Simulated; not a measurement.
## Collinear magnetic orders of EuMn2Sb2

A self-consistent run ends on one state, which hangs on the start. Several orders of EuMn2Sb2 are therefore started and their energies compared.

Calculated with an electronic-structure code; PBEsol with U = 6 eV on Eu f; plane-wave spin-polarised DFT, collinear, default PAW files, self-consistent single point.

## 1. Set-up

It takes space group P-3m1 (No. 164, trigonal). Conventional cell: a = 4.570 Å, b = 4.570 Å, c = 7.660 Å, α = 90.00°, β = 90.00°, γ = 120.00°. Nearest to Eu lie 6 Sb at 3.31 Å. Nearest to Mn lie 4 Sb at 2.76 to 2.79 Å. Nearest to Sb lie 4 Mn at 2.76 to 2.79 Å and 3 Eu at 3.31 Å. Farther neighbours are not listed.

## 2. Order 1, typed as ferro +++

A self-consistent run from these starting moments shows which magnetic state they lead to.

All moments start parallel, the simplest order.

input.yaml

```yaml
crystal:
  lattice:
    - [4.57, 0.0, 0.0]
    - [-2.285, 3.9577360953, 0.0]
    - [0.0, 0.0, 7.66]
  atoms:
    - { symbol: Eu, position: [0.0, 0.0, 0.0], spin: 7.0 }
    - { symbol: Mn, position: [0.3333333333, 0.6666666667, 0.62], spin: 3.5 }
    - { symbol: Mn, position: [0.6666666667, 0.3333333333, 0.38], spin: 3.5 }
    - { symbol: Sb, position: [0.3333333333, 0.6666666667, 0.26] }
    - { symbol: Sb, position: [0.6666666667, 0.3333333333, 0.74] }
magnetization:
  spin_polarized: true
kpoints:
  mp_grid: { grid: [12, 12, 6] }
hamiltonian:
  xc: pbesol
  hubbard:
    sites: [{ species: Eu, l: f, u_eff: 6.0 }]
    projectors: ortho-atomic
scf:
  occupations: { method: fermi_dirac, width: 0.15 }
  lower_state_search: "off"
checkpoint:
  write: ground.run
  compress: false
  write_wavefunctions: false
  write_every: 100000
```

Run with:

```console
> dft run input.yaml --threads 8 --pin off --max-ram 15360MiB --backend cpu --events-out ev --progress --plain --runs-dir out
```

Numbers of over 12 decimals in the logs are rounded to 6 here.

The log of the run:

```text
band count auto-derived: 56, from the close of a first SCF at 55 (N_el = 77.0; filled up to band 39; 55 by the electrons, moments and atoms)
Engine: dft, x86_64-unknown-linux-gnu
Pseudopotentials: kind: paw
Pseudopotential: Eu, paw, valence charge 17, recommended cutoff 420 eV (normal), Eu.paw
Pseudopotential: Mn, paw, valence charge 15, recommended cutoff 420 eV (normal), Mn.paw
Pseudopotential: Sb, paw, valence charge 15, recommended cutoff 420 eV (normal), Sb.paw
Functional definition: PBEsol
  exchange = pbesol_x
  correlation = pbesol_c
Crystal: 5 atoms, lattice volume = 138.545 Å³
Basis set: ecut = 420 eV, 2719 PW (Γ)
Bands: 55, of which v1, the nominal top of the filled ones, is band 39 counted from 1 (38 counted from 0)
Symmetry: 12 space group operations
Space group: P-3m1 (ITA 164), of the structure as read, at distance tolerance 5.2e-5 Å
Magnetic group: BNS 164.85 (UNI 1315), of the structure as read, at distance tolerance 5.2e-5 Å
k-points: 100 of 864
Non-local potential: Eu, projectors of the file, l = 0: 3, l = 1: 2, l = 2: 2, l = 3: 3
Non-local potential: Mn, projectors of the file, l = 0: 3, l = 1: 2, l = 2: 3, l = 3: 1
Non-local potential: Sb, projectors of the file, l = 0: 2, l = 1: 2, l = 2: 2, l = 3: 2
PAW form: soft (Blöchl's): semilocal exchange-correlation on the pseudo side does not see the compensation charge
PAW frozen core: Eu, regenerated for the run's functional, and the local potential with it (the file was generated under x = pbe(κ = 0.804, μ = 0.219515), c = pbe(β = 0.066725))
PAW frozen core: Mn, regenerated for the run's functional, and the local potential with it (the file was generated under x = pbe(κ = 0.804, μ = 0.219515), c = pbe(β = 0.066725))
PAW frozen core: Sb, regenerated for the run's functional, and the local potential with it (the file was generated under x = pbe(κ = 0.804, μ = 0.219515), c = pbe(β = 0.066725))
PAW one-centre angular grid: Eu, 590 points (default); XC on 64 Gauss nodes
PAW one-centre angular grid: Mn, 590 points (default); XC on 64 Gauss nodes
PAW one-centre angular grid: Sb, 590 points (default); XC on 64 Gauss nodes
Initial density: superposition of atomic densities (chi_scale 0.1, normalization cell)
Starting moments: Σ|m| = 14 μB on 3 of 5 sites
Initial wavefunctions: pseudopotential atomic-orbital guess
Functional: x = pbesol(κ = 0.804, μ = 0.123457), c = pbesol(β = 0.046)
SCF iter   1: F=—  HF=-29216.338629 eV  |F-HF|=—  |Δ(HF+E_count)|=         —  Δρ=1.79e-1 (↑1.79e-1 ↓1.32e-1)  dr2=5.28e0  dr2_m=3.01e1  M=14.721 μB ∫|m|=15.007 μB  β_m=1.00  ethr=3.10e-3  ⟨swp⟩=6.3  Hψ=38880  notcnv=0
preconditioner: auto → Kerker (q_TF=auto, 2.474 Å⁻¹)  [metal: Δε(μ)=0.004 eV  Ē_g=7.869 eV  σ=0.150 eV  W_gap=0.01  n_scr=36 (ndim 8)  ℏωp=18.9 eV  f_vac=0.007  D(μ)=6.06/eV (n_scr^D=42)]
spin=Collinear: Kerker preconditioning applied to the charge; magnetization (m = ρ↑ − ρ↓) channel mixes plain (no charge-response kernel on spin).
SCF iter   2: F=—  HF=-29208.285726 eV  |F-HF|=—  |Δ(HF+E_count)|=    8.05e0  Δρ=3.45e-2 (↑3.45e-2 ↓2.03e-2)  dr2=9.30e-1  dr2_m=8.00e-1  M=15.231 μB ∫|m|=15.548 μB  β_m=1.00  ethr=3.10e-3  ⟨swp⟩=3.1  Hψ=26054  notcnv=0  defer=800
SCF iter   3: F=—  HF=-29213.255965 eV  |F-HF|=—  |Δ(HF+E_count)|=    4.97e0  Δρ=1.42e-2 (↑1.42e-2 ↓7.86e-3)  dr2=5.67e-1  dr2_m=5.14e-2  M=15.401 μB ∫|m|=15.708 μB  β_m=1.00  ethr=1.21e-3  ⟨swp⟩=2.9  Hψ=19844  notcnv=0  defer=798
SCF iter   4: F=—  HF=-29214.806555 eV  |F-HF|=—  |Δ(HF+E_count)|=    1.55e0  Δρ=1.44e-2 (↑1.44e-2 ↓3.22e-3)  dr2=2.82e-1  dr2_m=5.74e-2  M=15.340 μB ∫|m|=15.652 μB  β_m=0.30  ethr=7.37e-4  ⟨swp⟩=3.8  Hψ=21079  notcnv=0  defer=767
SCF iter   5: F=—  HF=-29217.027140 eV  |F-HF|=—  |Δ(HF+E_count)|=    2.22e0  Δρ=5.22e-3 (↑4.11e-3 ↓5.22e-3)  dr2=1.21e-1  dr2_m=1.41e-2  M=15.548 μB ∫|m|=15.837 μB  β_m=1.00  ethr=3.66e-4  ⟨swp⟩=2.5  Hψ=18495  notcnv=0  defer=740
SCF iter   6: F=—  HF=-29217.745156 eV  |F-HF|=—  |Δ(HF+E_count)|=   7.18e-1  Δρ=3.65e-3 (↑2.23e-3 ↓3.65e-3)  dr2=6.27e-2  dr2_m=1.38e-3  M=15.632 μB ∫|m|=15.917 μB  β_m=1.00  ethr=1.57e-4  ⟨swp⟩=2.4  Hψ=20328  notcnv=0  defer=727
SCF iter   7: F=—  HF=-29218.128077 eV  |F-HF|=—  |Δ(HF+E_count)|=   3.83e-1  Δρ=1.98e-3 (↑1.98e-3 ↓1.92e-3)  dr2=2.46e-2  dr2_m=5.47e-4  M=15.638 μB ∫|m|=15.924 μB  β_m=0.30  ethr=8.14e-5  ⟨swp⟩=2.1  Hψ=15404  notcnv=0  defer=703
Mixer restart at iter 7: flushing history
spin-set hold released at iteration 7 (site moments contracting): the magnetisation degrees of freedom join the quasi-Newton model from the next iteration; the mixer history was flushed
SCF iter   8: F=—  HF=-29218.262546 eV  |F-HF|=—  |Δ(HF+E_count)|=   1.34e-1  Δρ=1.23e-3 (↑1.23e-3 ↓1.21e-3)  dr2=3.52e-3  dr2_m=1.44e-3  M=15.621 μB ∫|m|=15.909 μB  β_m=0.52  ethr=3.19e-5  ⟨swp⟩=2.1  Hψ=18234  notcnv=0  defer=698
SCF iter   9: F=—  HF=-29218.399316 eV  |F-HF|=—  |Δ(HF+E_count)|=   1.37e-1  Δρ=2.46e-3 (↑7.32e-4 ↓2.46e-3)  dr2=1.86e-2  dr2_m=1.38e-3  M=15.690 μB ∫|m|=15.970 μB  β_m=0.51  ethr=4.56e-6  ⟨swp⟩=2.5  Hψ=20993  notcnv=0  defer=689
[...]
SCF iter  11: F=—  HF=-29218.404810 eV  |F-HF|=—  |Δ(HF+E_count)|=   3.88e-4  Δρ=5.91e-4 (↑3.27e-4 ↓5.91e-4)  dr2=1.35e-3  dr2_m=1.86e-4  M=15.681 μB ∫|m|=15.962 μB  β_m=0.65  ethr=1.67e-6  ⟨swp⟩=2.0  Hψ=17513  notcnv=0  defer=675
SCF iter  12: F=—  HF=-29218.404764 eV  |F-HF|=—  |Δ(HF+E_count)|=   4.56e-5  Δρ=1.19e-4 (↑1.19e-4 ↓1.05e-4)  dr2=2.90e-4  dr2_m=1.94e-6  M=15.681 μB ∫|m|=15.962 μB  β_m=0.83  ethr=1.67e-6  ⟨swp⟩=1.1  Hψ=10450  notcnv=0  defer=667
SCF iter  13: F=—  HF=-29218.404761 eV  |F-HF|=—  |Δ(HF+E_count)|=   3.55e-6  Δρ=7.58e-5 (↑7.58e-5 ↓3.84e-5)  dr2=3.73e-5  dr2_m=1.66e-6  M=15.677 μB ∫|m|=15.959 μB  β_m=0.91  ethr=3.77e-7  ⟨swp⟩=1.7  Hψ=11958  notcnv=0  defer=665
SCF iter  14: F=—  HF=-29218.404762 eV  |F-HF|=—  |Δ(HF+E_count)|=   8.85e-7  Δρ=2.08e-5 (↑2.08e-5 ↓1.78e-5)  dr2=3.35e-6  dr2_m=1.07e-7  M=15.675 μB ∫|m|=15.957 μB  β_m=0.96  ethr=4.84e-8  ⟨swp⟩=2.1  Hψ=15243  notcnv=0  defer=657
SCF iter  15: F=—  HF=-29218.404762 eV  |F-HF|=—  |Δ(HF+E_count)|=   3.77e-8  Δρ=6.22e-6 (↑6.22e-6 ↓5.20e-6)  dr2=2.78e-7  dr2_m=1.08e-8  M=15.675 μB ∫|m|=15.957 μB  β_m=0.98  ethr=4.35e-9  ⟨swp⟩=2.2  Hψ=14081  notcnv=0  defer=657
SCF iter  16: F=-29218.404762 eV  HF=-29218.404762 eV  |F-HF|=2.27e-8  |Δ(HF+E_count)|=   1.36e-8  Δρ=3.59e-6 (↑3.59e-6 ↓2.40e-6)  dr2=5.04e-8  dr2_m=5.15e-9  M=15.675 μB ∫|m|=15.957 μB  ethr=1.30e-10  ⟨swp⟩=10.1  Hψ=43522  notcnv=0
SCF 1, on 55 bands, converged in 16 iterations: F = -29218.404762 eV; the run's SCF on all bands comes behind
  greatest PAW one-centre occupation: 1.003 electrons in one spin orbital (limit 2), on the Mn atom at site 2 (counted from 0), in its partial waves of l = 1
The result of the SCF on 55 bands, without forces or a stress, told ahead of the SCF on all bands, whose result is the run's:
SCF converged after 16 iterations
Magnetization: 15.6753 μB (46.3377 up, 30.6623 down)
Absolute magnetization: 15.9679 μB (∫|ρ↑−ρ↓|, with the PAW one-centre terms)
Spin contamination: 0.2106 ħ² per cell (⟨S²⟩ above its minimum at these occupations)
Per-site moments (μB) at R_I (Å): [(6.986443, 1.363629), (3.953621, 1.137510), (3.953621, 1.137510), (-0.050359, 1.137510), (-0.050359, 1.137510)]
Free energy (F): -29218.404762 eV
Harris-Foulkes:  -29218.404762 eV  (|F-HF|=2.27e-8)
Internal energy: -29218.087904 eV  (E = F + TS)
E sigma→0 (E₀):  -29218.246333 eV
Entropy (-TS):   -0.316858 eV (-63.372 meV/atom)
Fermi energy:    9.647410 eV
--- Per-component energies (eV) ---
  E_band       = -1007.675254
  E_kinetic    = 1364.426011
  E_local      = -10379.622406  (includes V_loc(G=0)·N_el)
  E_nonlocal   = 1719.104782
  E_hartree    = 4410.937367
  E_xc         = -668.888849
  E_vxc        = -675.724490  (∫ρ·V_xc dr)
  E_hubbard    = 0.157529  (on-site DFT+U / exact-exchange correction)
  E_vhub       = -20.564102  (the Hubbard potential's part of the band-sum identity)
  E_paw        = -17846.704688  (= ΣΔE_a)
  E_vpaw       = -1837.157050  (= ΣTr[D̂ρ^β])
  E_aug_tail   = -0.000023  (compensation charges beyond the density's cutoff)
  E_ewald      = -7819.087472
  E_core_change = 1.589846  (= ΣΔE_core)
  E_smearing   = -0.316858  (= −TS)
  E_closure    = -0.000000  (closes the sum)
  Σ components = -29218.404762   (vs F -29218.404762, Δ=0.00e0)
--- Band table (eV; the first three rows and the last of 200) ---
  k-point 0 ↑: bands = [... 35 lower, 7.6178, 7.7174, 7.7174, 7.7365, 7.7649, 7.7649, 7.7763, 9.2463, ... 12 higher]
  k-point 1 ↑: bands = [... 35 lower, 7.6392, 7.7185, 7.7185, 7.7487, 7.7585, 7.7585, 7.7764, 9.3057, ... 12 higher]
  k-point 2 ↑: bands = [... 35 lower, 7.6800, 7.7186, 7.7186, 7.7481, 7.7481, 7.7764, 7.8166, 9.1817, ... 12 higher]
  k-point 99 ↓: bands = [... 35 lower, 10.8237, 10.8237, 11.2187, 11.2187, 11.7249, 13.1664, 13.1664, 13.5777, ... 12 higher]
Bands: 56, of which v1, the nominal top of the filled ones, is band 39 counted from 1 (38 counted from 0)
Initial density: handed on by an earlier stage of this run
Starting moments: Σ|m| = 14 μB on 3 of 5 sites; this step starts from the density that it was given
iter 1 solved again at ethr=5.38e-7 eV; its pass at ethr=3.10e-3 eV (dr2=4.14e-4 eV) is discarded
SCF iter   1: F=—  HF=-29218.404761 eV  |F-HF|=—  |Δ(HF+E_count)|=         —  Δρ=3.71e-6 (↑3.71e-6 ↓2.69e-6)  dr2=8.09e-8  dr2_m=4.85e-9  M=15.675 μB ∫|m|=15.957 μB  β_m=0.30  ethr=5.38e-7  ⟨swp⟩=3.2  Hψ=72319  notcnv=0
eigensolver tolerance schedule: the retry pair's looser diagonalisation over-reported the residual by 5117.83 of it (diagonalisation noise at 7.92 of the residual, at the tolerance the schedule requests for it); recorded, not acted on — ethr = c·dr2/N_el stays at c = 1.0e-1
preconditioner: auto → Kerker (q_TF=auto, 2.474 Å⁻¹)  [metal: Δε(μ)=0.008 eV  Ē_g=9.637 eV  σ=0.150 eV  W_gap=0.01  n_scr=36 (ndim 8)  ℏωp=19.7 eV  f_vac=0.021  D(μ)=4.41/eV (n_scr^D=34)]
spin=Collinear: Kerker preconditioning applied to the charge; magnetization (m = ρ↑ − ρ↓) channel mixes plain (no charge-response kernel on spin).
SCF iter   2: F=—  HF=-29218.404762 eV  |F-HF|=—  |Δ(HF+E_count)|=   1.10e-6  Δρ=2.97e-6 (↑2.97e-6 ↓1.79e-6)  dr2=3.83e-8  dr2_m=2.83e-9  M=15.675 μB ∫|m|=15.957 μB  β_m=0.41  ethr=1.05e-10  ⟨swp⟩=9.3  Hψ=50821  notcnv=0
SCF iter   3: F=-29218.404762 eV  HF=-29218.404762 eV  |F-HF|=3.87e-9  |Δ(HF+E_count)|=   1.22e-9  Δρ=2.04e-6 (↑1.54e-6 ↓2.04e-6)  dr2=2.34e-8  dr2_m=1.96e-9  M=15.675 μB ∫|m|=15.957 μB  ethr=4.98e-11  ⟨swp⟩=1.0  Hψ=23664  notcnv=0
SCF 2 converged in 3 iterations: F = -29218.404762 eV  dr2 = 2.34e-8
SCF converged after 19 iterations (16 of them on 55 bands)
Magnetization: 15.6754 μB (46.3377 up, 30.6623 down)
Absolute magnetization: 15.9679 μB (∫|ρ↑−ρ↓|, with the PAW one-centre terms)
Spin contamination: 0.2106 ħ² per cell (⟨S²⟩ above its minimum at these occupations)
Per-site moments (μB) at R_I (Å): [(6.986449, 1.363629), (3.953631, 1.137510), (3.953631, 1.137510), (-0.050357, 1.137510), (-0.050357, 1.137510)]
Free energy (F): -29218.404762 eV
Harris-Foulkes:  -29218.404762 eV  (|F-HF|=3.87e-9)
Internal energy: -29218.087909 eV  (E = F + TS)
E sigma→0 (E₀):  -29218.246335 eV
Entropy (-TS):   -0.316853 eV (-63.371 meV/atom)
Fermi energy:    9.647442 eV
--- Per-component energies (eV) ---
  E_band       = -1007.671617
  E_kinetic    = 1364.426469
  E_local      = -10379.612291  (includes V_loc(G=0)·N_el)
  E_nonlocal   = 1719.101796
  E_hartree    = 4410.928776
  E_xc         = -668.889164
  E_vxc        = -675.724910  (∫ρ·V_xc dr)
  E_hubbard    = 0.157522  (on-site DFT+U / exact-exchange correction)
  E_vhub       = -20.564118  (the Hubbard potential's part of the band-sum identity)
  E_paw        = -17846.703367  (= ΣΔE_a)
  E_vpaw       = -1837.155870  (= ΣTr[D̂ρ^β])
  E_aug_tail   = -0.000023  (compensation charges beyond the density's cutoff)
  E_ewald      = -7819.087472
  E_core_change = 1.589846  (= ΣΔE_core)
  E_smearing   = -0.316853  (= −TS)
  E_closure    = -0.000000  (closes the sum)
  Σ components = -29218.404762   (vs F -29218.404762, Δ=0.00e0)
--- Band table (eV; the first three rows and the last of 200) ---
  k-point 0 ↑: bands = [... 35 lower, 7.6178, 7.7174, 7.7174, 7.7364, 7.7648, 7.7648, 7.7763, 9.2464, ... 13 higher]
  k-point 1 ↑: bands = [... 35 lower, 7.6391, 7.7185, 7.7185, 7.7487, 7.7585, 7.7585, 7.7763, 9.3057, ... 13 higher]
  k-point 2 ↑: bands = [... 35 lower, 7.6800, 7.7186, 7.7186, 7.7480, 7.7480, 7.7763, 7.8165, 9.1818, ... 13 higher]
  k-point 99 ↓: bands = [... 35 lower, 10.8238, 10.8238, 11.2188, 11.2188, 11.7249, 13.1664, 13.1664, 13.5777, ... 13 higher]
Occupation matrices written to <dir>
```

The job ended after 32 s (8 threads of Intel Xeon at 2.70GHz, shared host; peak memory 1.6 GiB; 3.7 min of CPU time).

Reading the cycles: dr2 is the Hartree energy of the density residual (eV), the measure of convergence; HF is the Harris–Foulkes estimate of the energy, which meets the free energy F at convergence.

Site moment by atom:

```
atom  site moment (μB)
 Eu1              6.99
 Mn2              3.95
 Mn3              3.95
 Sb4             -0.05
 Sb5             -0.05
```

The run ends ferromagnetic, with moments up to 6.99 μB.

## 3. Order 2, typed as ferri ++−

Now an order with opposed moments, at the same cutoff and smearing.

input.yaml, as its differences from that of step 2:

```diff
@@ -8,3 +8,3 @@
     - { symbol: Mn, position: [0.3333333333, 0.6666666667, 0.62], spin: 3.5 }
-    - { symbol: Mn, position: [0.6666666667, 0.3333333333, 0.38], spin: 3.5 }
+    - { symbol: Mn, position: [0.6666666667, 0.3333333333, 0.38], spin: -3.5 }
     - { symbol: Sb, position: [0.3333333333, 0.6666666667, 0.26] }
```

The log of the run:

```text
[...]
Crystal: 5 atoms, lattice volume = 138.545 Å³
Basis set: ecut = 420 eV, 2719 PW (Γ)
Bands: 55, of which v1, the nominal top of the filled ones, is band 39 counted from 1 (38 counted from 0)
Symmetry: 6 space group operations
[...]
k-points: 100 of 864 (time reversal used)
[...]
Starting moments: Σ|m| = 14 μB on 3 of 5 sites
[...]
SCF iter   1: F=—  HF=-29216.649974 eV  |F-HF|=—  |Δ(HF+E_count)|=         —  Δρ=1.78e-1 (↑1.78e-1 ↓1.34e-1)  dr2=4.92e0  dr2_m=3.02e1  M=7.193 μB ∫|m|=15.021 μB  β_m=1.00  ethr=3.10e-3  ⟨swp⟩=6.3  Hψ=39621  notcnv=0
[...]
SCF iter  17: F=-29218.827275 eV  HF=-29218.827275 eV  |F-HF|=2.43e-8  |Δ(HF+E_count)|=  1.46e-11  Δρ=3.60e-6 (↑3.60e-6 ↓1.79e-6)  dr2=4.35e-8  dr2_m=3.37e-9  M=7.020 μB ∫|m|=15.805 μB  ethr=1.30e-10  ⟨swp⟩=10.4  Hψ=45119  notcnv=0
SCF 1, on 55 bands, converged in 17 iterations: F = -29218.827275 eV; the run's SCF on all bands comes behind
[...]
SCF converged after 17 iterations
Magnetization: 7.0200 μB (42.0100 up, 34.9900 down)
Absolute magnetization: 15.8116 μB (∫|ρ↑−ρ↓|, with the PAW one-centre terms)
[...]
Per-site moments (μB) at R_I (Å): [(6.940735, 1.363629), (3.938799, 1.137510), (-3.965439, 1.137510), (-0.00555565, 1.137510), (-0.028046, 1.137510)]
Free energy (F): -29218.827275 eV
[...]
Internal energy: -29218.710908 eV  (E = F + TS)
E sigma→0 (E₀):  -29218.769092 eV
Entropy (-TS):   -0.116368 eV (-23.274 meV/atom)
Fermi energy:    9.636335 eV
[...]
--- Band table (eV; the first three rows and the last of 200) ---
  k-point 0 ↑: bands = [... 35 lower, 7.6887, 7.7310, 8.1470, 8.1470, 9.2749, 9.8407, 9.8407, 10.4301, ... 12 higher]
  k-point 1 ↑: bands = [... 35 lower, 7.6933, 7.7310, 8.1967, 8.1967, 9.0245, 9.7695, 9.7695, 10.4535, ... 12 higher]
  k-point 2 ↑: bands = [... 35 lower, 7.7311, 7.7553, 8.3001, 8.3001, 8.5048, 9.6225, 9.6225, 10.5151, ... 12 higher]
  k-point 99 ↓: bands = [... 35 lower, 10.1981, 10.3556, 10.5786, 10.8978, 11.0123, 12.7128, 12.7643, 13.4366, ... 12 higher]
Bands: 56, of which v1, the nominal top of the filled ones, is band 39 counted from 1 (38 counted from 0)
[...]
SCF iter   3: F=-29218.827275 eV  HF=-29218.827275 eV  |F-HF|=4.85e-9  |Δ(HF+E_count)|=   2.17e-9  Δρ=1.31e-6 (↑1.24e-6 ↓1.31e-6)  dr2=1.73e-8  dr2_m=5.20e-10  M=7.020 μB ∫|m|=15.805 μB  ethr=4.11e-11  ⟨swp⟩=1.2  Hψ=24915  notcnv=0
SCF 2 converged in 3 iterations: F = -29218.827275 eV  dr2 = 1.73e-8
SCF converged after 20 iterations (17 of them on 55 bands)
Magnetization: 7.0200 μB (42.0100 up, 34.9900 down)
Absolute magnetization: 15.8116 μB (∫|ρ↑−ρ↓|, with the PAW one-centre terms)
[...]
Per-site moments (μB) at R_I (Å): [(6.940729, 1.363629), (3.938807, 1.137510), (-3.965441, 1.137510), (-0.00555618, 1.137510), (-0.028045, 1.137510)]
Free energy (F): -29218.827275 eV
[...]
Internal energy: -29218.710909 eV  (E = F + TS)
E sigma→0 (E₀):  -29218.769092 eV
Entropy (-TS):   -0.116366 eV (-23.273 meV/atom)
Fermi energy:    9.636357 eV
[...]
--- Band table (eV; the first three rows and the last of 200) ---
  k-point 0 ↑: bands = [... 35 lower, 7.6888, 7.7312, 8.1470, 8.1470, 9.2749, 9.8407, 9.8407, 10.4301, ... 13 higher]
  k-point 1 ↑: bands = [... 35 lower, 7.6934, 7.7312, 8.1967, 8.1967, 9.0245, 9.7695, 9.7695, 10.4536, ... 13 higher]
  k-point 2 ↑: bands = [... 35 lower, 7.7312, 7.7554, 8.3001, 8.3001, 8.5049, 9.6225, 9.6225, 10.5151, ... 13 higher]
  k-point 99 ↓: bands = [... 35 lower, 10.1982, 10.3557, 10.5787, 10.8979, 11.0124, 12.7129, 12.7643, 13.4366, ... 13 higher]
Occupation matrices written to <dir>
```

It took 66 s on 8 threads; peak memory 1.7 GiB.

Site moment by atom:

```
atom  site moment (μB)
 Eu1              6.94
 Mn2              3.94
 Mn3             -3.97
 Sb4             -0.01
 Sb5             -0.03
```

The run ends ferrimagnetic, with moments up to 6.94 μB, 84.5 meV an atom below the first run in free energy.

[end of part 1 of 2]

[Logs and program files are shortened in this print: banners, set-up blocks, solver, clock and traceback lines can be left out without a mark of their own.]

[Logs are printed without paths, hosts, clocks, repeated set-up lines and the standing remarks that a program may print on its own settings, such as how far it seeks lower states.]

[Hosts, paths, dates, database ids (printed as entryN), source tags and the programs' standing remarks are cut or masked in the printed files.]

[Where a cell is said to come from a database of computed structures, the database is the Materials Project.]
